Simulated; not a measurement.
# Sr2TaGaO6 (I4/m): band gap by G0W0 on r2SCAN

How far does one-shot GW move the r2SCAN gap of Sr2TaGaO6 (I4/m)?

Main program and level: unnamed code; r2SCAN, then G0W0 on it, plane waves, PAW.

### 1. The starting structure

Symmetry: I4/m, No. 87, tetragonal system. The conventional cell has a = 5.575 Å, b = 5.575 Å, c = 7.895 Å, α = 90.00°, β = 90.00°, γ = 90.00°. Sr has 12 O at 2.70 to 2.89 Å nearest. Nearest to Ta lie 6 O at 1.97 to 1.98 Å. Nearest to Ga lie 6 O at 1.97 to 1.98 Å. Nearest to O lie 1 Ga at 1.97 Å and 1 Ta at 1.97 Å and 4 Sr at 2.79 Å. O has 1 Ga at 1.98 Å and 1 Ta at 1.98 Å and 4 Sr at 2.70 to 2.89 Å nearest. Farther neighbours and most contacts between anions are not listed.

The cell and positions come from the Crystallography Open Database and are kept as given unless a step says otherwise. Spin-orbit coupling is left out unless a step names it.

The logs state that the PAW files were generated under PBE.

### 2. Bands along the symmetry lines

Levels along a band path and on the mesh show where this functional puts the band edges.

This step: DFT, r2SCAN, plane waves, PAW; PAW set soft_1.

input.yaml

```yaml
crystal:
  lattice:
    - [-2.787695, 2.787695, 3.94745]
    - [2.787695, -2.787695, 3.94745]
    - [2.787695, 2.787695, -3.94745]
  atoms:
    - { symbol: Sr, position: [0.75, 0.25, 0.5] }
    - { symbol: Sr, position: [0.25, 0.75, 0.5] }
    - { symbol: Ta, position: [0.5, 0.5, 0.0] }
    - { symbol: Ga, position: [0.0, 0.0, 0.0] }
    - { symbol: O, position: [0.2499, 0.2499, 0.0] }
    - { symbol: O, position: [0.7501, 0.7501, 0.0] }
    - { symbol: O, position: [0.2327, 0.2671, 0.4998] }
    - { symbol: O, position: [0.2671, 0.7673, 0.0344] }
    - { symbol: O, position: [0.7673, 0.7329, 0.5002] }
    - { symbol: O, position: [0.7329, 0.2327, 0.9656] }
kpoints:
  mp_grid: { grid: [6, 6, 6] }
  band_path:
    path:
      - [[0.0, 0.0, 0.0], [0.0, 0.0, 0.5], [0.25, 0.25, 0.25], [0.0, 0.5, 0.0], [0.0, 0.0, 0.0], [0.5, 0.5, -0.5], [0.37468013, 0.62531987, -0.37468013]]
      - [[-0.37468013, 0.37468013, 0.37468013], [0.0, 0.0, 0.0]]
      - [[0.0, 0.0, 0.5], [-0.24936026, 0.24936026, 0.5]]
      - [[0.5, 0.5, -0.24936026], [0.5, 0.5, -0.5]]
    npoints: 10
hamiltonian:
  xc: r2scan
  pseudopotentials: { kind: paw, paw: { folder: soft_1 } }
scf:
  occupations: { method: fermi_dirac, width: 0.02 }
  n_extra_bands: 7
output:
  eigenvalues: true
  forces: true
  stress: true
  write_density: true
  write_potential: true
  elf: true
  volumetric_format: npy
```

On the command line:

```
$ dft run input.yaml --threads 2 --pin off --max-ram 92160MiB --backend cuda --events-out ev --progress --plain --runs-dir out --devices 1 --max-vram 13GiB
```

Numbers of over 12 decimals in the logs are rounded to 6 here.

The program printed:

```text
scf.n_extra_bands = 7 over 41 filled bands (N_el = 82.0): the run solves 48 bands
GPUs: using 1 of 1 available (devices: 1).
Engine: dft, x86_64-unknown-linux-gnu
Pseudopotentials: kind: paw
Pseudopotential: Sr, paw, valence charge 10, recommended cutoff 500 eV (meta_gga), soft_1/Sr.paw
Pseudopotential: Ta, paw, valence charge 13, recommended cutoff 500 eV (meta_gga), soft_1/Ta.paw
Pseudopotential: Ga, paw, valence charge 13, recommended cutoff 500 eV (meta_gga), soft_1/Ga.paw
Pseudopotential: O, paw, valence charge 6, recommended cutoff 500 eV (meta_gga), soft_1/O.paw
Functional definition: r2SCAN
  parameter k0 = 0.174
  parameter k1 = 0.065
  parameter a1 = 4.9479
  exchange = r2scan_x(k0 = k0, k1 = k1, a1 = a1)
  correlation = r2scan_c
device memory: the entry about to start is reckoned to put 3.2 GiB on a device that reports 38.1 GiB free (of which the cap on the GPU budget leaves the run 13.0 GiB)
GPU FFT provider: cuFFT
GPU libraries: cuBLAS 13.8.2, cuFFT 12.4.0, cuSOLVER 12.3.4
Crystal: 10 atoms, lattice volume = 122.706 Å³
Basis set: ecut = 500 eV, 3119 PW (Γ), exchange–correlation on 180×180×180 points (64 copies of the dense FFT grid, shifted against one another)
Bands: 48, of which v1, the nominal top of the filled ones, is band 41 counted from 1 (40 counted from 0)
Symmetry: 8 space group operations
Space group: I4/m (ITA 87), of the structure as read, at distance tolerance 5.0e-5 Å
k-points: 36 of 216
Non-local potential: Sr, projectors of the file, l = 0: 3, l = 1: 2, l = 2: 2
Non-local potential: Ta, projectors of the file, l = 0: 3, l = 1: 2, l = 2: 2, l = 3: 1
Non-local potential: Ga, projectors of the file, l = 0: 2, l = 1: 2, l = 2: 3, l = 3: 1
Non-local potential: O, projectors of the file, l = 0: 2, l = 1: 2, l = 2: 1
PAW form: soft (Blöchl's): semilocal exchange-correlation on the pseudo side does not see the compensation charge
PAW frozen core: Sr, regenerated for the run's functional (the file was generated under x = pbe(κ = 0.804, μ = 0.219515), c = pbe(β = 0.066725))
PAW frozen core: Ta, regenerated for the run's functional (the file was generated under x = pbe(κ = 0.804, μ = 0.219515), c = pbe(β = 0.066725))
PAW frozen core: Ga, regenerated for the run's functional (the file was generated under x = pbe(κ = 0.804, μ = 0.219515), c = pbe(β = 0.066725))
PAW frozen core: O, regenerated for the run's functional (the file was generated under x = pbe(κ = 0.804, μ = 0.219515), c = pbe(β = 0.066725))
PAW one-centre angular grid: Sr, 302 points (default); XC on 160 Gauss nodes
PAW one-centre angular grid: Ta, 590 points (default); XC on 160 Gauss nodes
PAW one-centre angular grid: Ga, 590 points (default); XC on 160 Gauss nodes
PAW one-centre angular grid: O, 302 points (default); XC on 160 Gauss nodes
Initial density: superposition of atomic densities (chi_scale 0.1, normalization cell, long waves kept (reshape's long-wave potential 0.00 eV rms))
Initial wavefunctions: pseudopotential atomic-orbital guess
GPU buffer pool allocated for 91125 grid points (all kernels)
GPU transforms: local potential and band sums: pruned to the plane-wave sphere, on 45×45×45
Functional: x = r2scan, c = r2scan; τ floored in thin density (d = 2e-4 eV/Å³)
SCF iter   1: F=—  HF=-24271.969448 eV  |F-HF|=—  |Δ(HF+E_count)|=         —  Δρ=7.09e-2  dr2=3.99e0  dr2_τ=5.47e-1  ethr=3.10e-3  ⟨swp⟩=13.6  Hψ=9443  notcnv=0
preconditioner: auto → Resta (q_TF=auto, 2.551 Å⁻¹)  ε∞=4.3  [insulator: Δε(μ)=4.657 eV  Ē_g=15.402 eV  σ=0.020 eV  W_gap=1.00  n_scr=26 (ndim 8)  ℏωp=28.0 eV  f_vac=0.000  D(μ)=0.00/eV (n_scr^D=0)  ε∞_Penn≈4.3]
SCF iter   2: F=—  HF=-24272.210696 eV  |F-HF|=—  |Δ(HF+E_count)|=   2.41e-1  Δρ=3.87e-2  dr2=1.34e0  dr2_τ=5.32e-2  ethr=3.10e-3  ⟨swp⟩=2.8  Hψ=3097  notcnv=0  defer=67
SCF iter   3: F=—  HF=-24272.199890 eV  |F-HF|=—  |Δ(HF+E_count)|=   1.08e-2  Δρ=7.36e-3  dr2=3.92e-2  dr2_τ=4.12e-3  ethr=1.63e-3  ⟨swp⟩=3.5  Hψ=3530  notcnv=0  defer=64
SCF iter   4: F=—  HF=-24272.169119 eV  |F-HF|=—  |Δ(HF+E_count)|=   3.08e-2  Δρ=3.67e-3  dr2=9.82e-3  dr2_τ=1.12e-3  ethr=4.78e-5  ⟨swp⟩=3.4  Hψ=3483  notcnv=0  defer=81
SCF iter   5: F=—  HF=-24272.171048 eV  |F-HF|=—  |Δ(HF+E_count)|=   1.93e-3  Δρ=9.50e-4  dr2=7.08e-4  dr2_τ=1.56e-4  ethr=1.20e-5  ⟨swp⟩=2.8  Hψ=3182  notcnv=0  defer=80
SCF iter   6: F=—  HF=-24272.171215 eV  |F-HF|=—  |Δ(HF+E_count)|=   1.67e-4  Δρ=3.10e-4  dr2=1.05e-4  dr2_τ=1.39e-5  ethr=8.63e-7  ⟨swp⟩=2.0  Hψ=2871  notcnv=0  defer=80
SCF iter   7: F=—  HF=-24272.171266 eV  |F-HF|=—  |Δ(HF+E_count)|=   5.12e-5  Δρ=1.07e-4  dr2=1.38e-5  dr2_τ=3.03e-6  ethr=1.28e-7  ⟨swp⟩=2.0  Hψ=2976  notcnv=0  defer=80
SCF iter   8: F=—  HF=-24272.171264 eV  |F-HF|=—  |Δ(HF+E_count)|=   1.99e-6  Δρ=2.55e-5  dr2=5.80e-7  dr2_τ=7.44e-8  ethr=1.69e-8  ⟨swp⟩=2.3  Hψ=2498  notcnv=0  defer=80
SCF iter   9: F=-24272.171265 eV  HF=-24272.171265 eV  |F-HF|=8.76e-9  |Δ(HF+E_count)|=   1.44e-7  Δρ=3.73e-6  dr2=9.78e-9  dr2_τ=4.52e-9  ethr=1.22e-10  ⟨swp⟩=22.5  Hψ=18080  notcnv=0
SCF 1 converged in 9 iterations: F = -24272.171265 eV  dr2 = 9.78e-9
  greatest PAW one-centre occupation: 1.000 electrons in one spin orbital (limit 2), on the Ta atom at site 2 (counted from 0), in its partial waves of l = 0
device memory: the entry about to start is reckoned to put 1.9 GiB on a device that reports 51.0 GiB free (of which the cap on the GPU budget leaves the run 13.0 GiB)
NSCF: frozen V_eff on 94 k-points
SCF converged after 9 iterations
Free energy (F): -24272.171265 eV
Harris-Foulkes:  -24272.171265 eV  (|F-HF|=8.76e-9)
Internal energy: -24272.171265 eV  (E = F + TS)
E sigma→0 (E₀):  -24272.171265 eV
Fermi energy:    11.943024 eV
--- Per-component energies (eV) ---
  E_band       = -299.518109
  E_kinetic    = 1994.197480
  E_local      = -5132.360583  (includes V_loc(G=0)·N_el)
  E_nonlocal   = 683.922971
  E_hartree    = 2132.136749
  E_xc         = -1122.667891
  E_vxc        = -1276.009553  (∫ρ·V_xc dr)
  E_paw        = -16765.286957  (= ΣΔE_a)
  E_vpaw       = -906.394507  (= ΣTr[D̂ρ^β])
  E_aug_tail   = 0.001812  (compensation charges beyond the density's cutoff)
  E_vtau       = 72.852887  (kinetic-family band-sum trace: ∫τ·v_τ [+ j·A + Jᵃ·Aᵃ] dr)
  E_ewald      = -6060.221522
  E_core_change = -1.893322  (= ΣΔE_core)
  E_smearing   = -0.000000  (= −TS)
  E_closure    = -0.000000  (closes the sum)
  Σ components = -24272.171265   (vs F -24272.171265, Δ=0.00e0)
--- Forces (eV/Å), atoms counted from 1 ---
  atom   1  Sr     0.00000000     0.00000000     0.00000000
  atom   2  Sr    -0.00000000     0.00000000     0.00000000
  atom   3  Ta    -0.00000000    -0.00000000     0.00000000
  atom   4  Ga    -0.00000000    -0.00000000     0.00000000
  atom   5  O      0.00000000     0.00000000    -0.00606410
  atom   6  O      0.00000000     0.00000000     0.00606410
  atom   7  O      0.03643107    -0.01935403     0.00000000
  atom   8  O      0.01935403     0.03643107     0.00000000
  atom   9  O     -0.03643107     0.01935403     0.00000000
  atom  10  O     -0.01935403    -0.03643107    -0.00000000
  max |Σ_I F_I| component: 1.39e-17 eV/Å
--- Stress (GPa, compression-positive) ---
       -0.060985       0.000002       0.000000
       -0.000002      -0.060985       0.000000
        0.000000       0.000000       0.291448
  P = ⅓ Tr σ = 0.0565 GPa (0.565 kbar)
--- Band table (eV; the first three rows and the last of 36) ---
  k-point 0: bands = [... 37 lower, 9.0753, 9.5760, 9.6536, 9.6536, 14.2229, 14.2229, 14.2508, 15.6782, ... 3 higher]
  k-point 1: bands = [... 37 lower, 8.9229, 9.3481, 9.3708, 9.6403, 14.2606, 14.5157, 14.5269, 16.1106, ... 3 higher]
  k-point 2: bands = [... 37 lower, 8.5844, 8.8703, 8.8853, 9.6085, 14.3469, 15.0147, 15.0873, 16.1941, ... 3 higher]
  k-point 35: bands = [... 37 lower, 8.1342, 8.7272, 8.7272, 9.5656, 14.4075, 15.3807, 15.3807, 15.5896, ... 3 higher]
```

The job ended after 20 s (1 × NVIDIA H100 80GB HBM3 (shared by 6 runs) with 2 threads of AMD EPYC 7R13 (Zen 3), shared host; peak memory 1.3 GiB; 30 s of CPU time).

The column dr2 measures how far the density is from self-consistency, as an energy; F and HF (Harris–Foulkes) agree once it is small.

Numbers from this step:

```
pressure             : 0.05649 GPa
filled bands         : 41
gap                  : 4.569 eV
valence top at       : Γ
conduction bottom at : Γ
least direct gap     : 4.569 eV
```

Over mesh and path the gap is 4.569 eV, direct, at k = Γ.

The electronic bands at the labelled points (eV, zero at the top of the highest nominally filled band):

| point | band 38 | band 39 | band 40 | band 41 | band 42 | band 43 | band 44 | band 45 |
| --- | --- | --- | --- | --- | --- | --- | --- | --- |
| Γ | -0.58 | -0.08 | 0.00 | 0.00 | 4.57 | 4.57 | 4.60 | 6.02 |
| halfway | -0.88 | -0.55 | -0.54 | -0.03 | 4.65 | 5.13 | 5.15 | 6.82 |
| X | -1.44 | -0.96 | -0.96 | -0.06 | 4.74 | 5.44 | 5.72 | 6.19 |
| halfway | -1.12 | -1.07 | -1.04 | -0.18 | 4.86 | 5.53 | 5.54 | 6.41 |
| P | -1.46 | -1.17 | -0.54 | -0.54 | 5.18 | 5.18 | 5.59 | 6.74 |
| halfway | -0.93 | -0.68 | -0.60 | -0.55 | 5.09 | 5.10 | 5.36 | 7.28 |
| N | -0.66 | -0.57 | -0.45 | -0.43 | 4.96 | 5.01 | 5.07 | 7.92 |
| halfway | -0.52 | -0.39 | -0.36 | -0.20 | 4.79 | 4.83 | 4.87 | 6.76 |
| Γ | -0.58 | -0.08 | 0.00 | 0.00 | 4.57 | 4.57 | 4.60 | 6.02 |
| halfway | -0.87 | -0.54 | -0.54 | -0.06 | 4.67 | 5.15 | 5.15 | 6.81 |
| M | -1.52 | -0.93 | -0.93 | -0.09 | 4.75 | 5.73 | 5.73 | 5.94 |
| halfway | -1.35 | -1.09 | -0.88 | -0.14 | 4.81 | 5.67 | 5.68 | 6.10 |
| S | -1.11 | -1.05 | -0.76 | -0.29 | 4.91 | 5.52 | 5.57 | 6.54 |
| jump to S0 | -1.11 | -1.05 | -0.76 | -0.29 | 4.91 | 5.52 | 5.57 | 6.54 |
| halfway | -0.62 | -0.43 | -0.43 | -0.25 | 4.90 | 4.94 | 5.00 | 7.10 |
| Γ | -0.58 | -0.08 | 0.00 | 0.00 | 4.57 | 4.57 | 4.60 | 6.02 |
| jump to X | -1.44 | -0.96 | -0.96 | -0.06 | 4.74 | 5.44 | 5.72 | 6.19 |
| halfway | -1.12 | -1.09 | -0.97 | -0.18 | 4.86 | 5.41 | 5.72 | 6.34 |
| R | -1.43 | -1.17 | -0.53 | -0.52 | 5.15 | 5.17 | 5.72 | 6.63 |
| jump to G | -1.43 | -1.17 | -0.53 | -0.52 | 5.15 | 5.17 | 5.72 | 6.63 |
| halfway | -1.09 | -1.07 | -1.01 | -0.20 | 4.87 | 5.55 | 5.73 | 6.24 |
| M | -1.52 | -0.93 | -0.93 | -0.09 | 4.75 | 5.73 | 5.73 | 5.94 |

ELF in the ac plane of the conventional cell at fractional y = 0.000, with atoms of Sr and Ta and Ga and O within 0.2 Å of it. It is the smooth field of the valence electrons, not physical close to the nuclei.

Values, 21 rows by 15 columns, each cell a mean:
```
0.03 0.08 0.12 0.10 0.08 0.06 0.03 0.02 0.02 0.05 0.07 0.09 0.11 0.12 0.03
0.12 0.13 0.11 0.07 0.05 0.04 0.11 0.18 0.14 0.06 0.04 0.06 0.09 0.13 0.13
0.41 0.33 0.17 0.05 0.04 0.22 0.54 0.69 0.64 0.36 0.08 0.04 0.11 0.27 0.39
0.77 0.73 0.48 0.11 0.14 0.62 0.81 0.77 0.81 0.77 0.33 0.06 0.30 0.64 0.76
0.55 0.78 0.69 0.19 0.26 0.79 0.70 0.28 0.51 0.83 0.54 0.10 0.48 0.78 0.66
0.52 0.77 0.70 0.21 0.26 0.79 0.71 0.26 0.48 0.82 0.54 0.10 0.51 0.79 0.66
0.73 0.72 0.54 0.15 0.14 0.64 0.83 0.75 0.78 0.77 0.34 0.07 0.36 0.68 0.74
0.38 0.31 0.18 0.08 0.05 0.22 0.56 0.72 0.66 0.39 0.09 0.05 0.12 0.25 0.37
0.61 0.47 0.16 0.07 0.07 0.05 0.10 0.20 0.16 0.07 0.06 0.08 0.09 0.33 0.57
0.50 0.70 0.36 0.10 0.11 0.07 0.03 0.02 0.03 0.06 0.10 0.11 0.18 0.61 0.59
0.25 0.67 0.43 0.11 0.12 0.09 0.04 0.02 0.03 0.07 0.11 0.11 0.22 0.68 0.46
0.65 0.64 0.28 0.09 0.10 0.06 0.04 0.05 0.04 0.04 0.08 0.09 0.13 0.52 0.69
0.45 0.31 0.12 0.07 0.05 0.09 0.28 0.43 0.36 0.15 0.05 0.06 0.08 0.21 0.41
0.55 0.49 0.32 0.09 0.08 0.40 0.73 0.82 0.80 0.59 0.16 0.05 0.22 0.44 0.53
0.69 0.79 0.65 0.18 0.21 0.73 0.77 0.55 0.69 0.82 0.45 0.09 0.45 0.76 0.74
0.45 0.76 0.71 0.21 0.28 0.80 0.66 0.15 0.41 0.82 0.56 0.10 0.52 0.80 0.61
0.69 0.77 0.62 0.17 0.21 0.75 0.79 0.52 0.65 0.82 0.48 0.08 0.42 0.76 0.75
0.68 0.58 0.33 0.08 0.07 0.45 0.77 0.82 0.80 0.63 0.21 0.04 0.19 0.49 0.66
0.23 0.20 0.12 0.06 0.04 0.09 0.30 0.47 0.40 0.18 0.05 0.04 0.08 0.16 0.22
0.06 0.11 0.12 0.08 0.07 0.05 0.04 0.05 0.05 0.04 0.05 0.07 0.10 0.12 0.08
0.06 0.06 0.13 0.10 0.09 0.07 0.04 0.02 0.02 0.05 0.08 0.10 0.12 0.11 0.02
```
Columns run along a (5.6 Å), rows up along c (7.9 Å), edges of the conventional cell, whose origin can differ from the input's. Atoms in or near the plane, at fractional coordinates: Sr at (0.50, 0.75), Sr at (0.50, 0.25), Ta at (0.00, 0.50), Ga at (0.00, 0.00), O at (0.00, 0.25), O at (0.00, 0.75).

Valence density in the ac plane of the conventional cell at fractional y = 0.000, with atoms of Sr and Ta and Ga and O within 0.2 Å of it. It is the smooth field of the valence electrons, not physical close to the nuclei.

Values in e/Å³, 21 rows by 15 columns, each cell a mean:
```
20  4  0  0  0  0  0  0  0  0  0  0  0  1 12
 2  1  0  0  0  0  0  0  0  0  0  0  0  0  1
 1  0  0  0  0  0  0  1  1  0  0  0  0  0  1
 2  1  0  0  0  1  2  2  2  1  0  0  0  1  2
 6  3  1  0  0  1  2  2  2  2  1  0  0  2  5
 7  3  1  0  0  1  2  2  2  2  1  0  0  2  5
 3  1  0  0  0  1  2  2  2  1  0  0  0  1  2
 1  1  0  0  0  0  1  1  1  0  0  0  0  0  1
 3  1  0  0  0  0  0  0  0  0  0  0  0  1  2
 4  4  1  0  0  0  0  0  0  0  0  0  0  2  4
 4  4  1  0  0  0  0  0  0  0  0  0  1  3  4
 4  3  1  0  0  0  0  0  0  0  0  0  0  2  4
 2  1  0  0  0  0  0  0  0  0  0  0  0  1  1
 1  1  0  0  0  0  1  1  1  1  0  0  0  0  1
 4  2  1  0  0  1  2  2  2  2  0  0  0  1  3
 7  3  1  0  0  1  2  2  2  2  1  0  0  2  6
 5  2  1  0  0  1  2  2  2  2  0  0  0  1  4
 1  1  0  0  0  0  1  2  1  1  0  0  0  0  1
 1  0  0  0  0  0  0  0  0  0  0  0  0  0  1
 6  2  0  0  0  0  0  0  0  0  0  0  0  1  4
34  6  1  0  0  0  0  0  0  0  0  0  0  2 20
```
Columns run along a (5.6 Å), rows up along c (7.9 Å), edges of the conventional cell, whose origin can differ from the input's. Atoms in or near the plane, at fractional coordinates: Sr at (0.50, 0.75), Sr at (0.50, 0.25), Ta at (0.00, 0.50), Ga at (0.00, 0.00), O at (0.00, 0.25), O at (0.00, 0.75).

(Continued in part 2 of 2.)

[Paths, hosts, dates, memory and timing lines, banners, echoed tables and standing remarks are left out of the program output.]

[Logs are printed without paths, hosts, clocks, repeated set-up lines and the standing remarks that a program may print on its own settings, such as how far it seeks lower states.]

[Runs of the session that timed out or met a known fault of the program may be left out.]

[Cells called generated may have been cut or substituted from an entry of the Crystallography Open Database or the Materials Project.]

[Hosts, paths, dates, database ids (printed as entryN), source tags and the programs' standing remarks are cut or masked in the printed files.]

[Where an RPA ε∞ is given, it is that of the G0W0 mesh and is not shown converged in it. Names of k-points follow the symmetry that the program found, which can be lower than the space group named. Band edges on a path are those of the sampled points; other points can move an edge, and change direct to indirect where valleys lie close.]

[Hybrid gaps are those of their k-mesh and are not shown converged in it.]
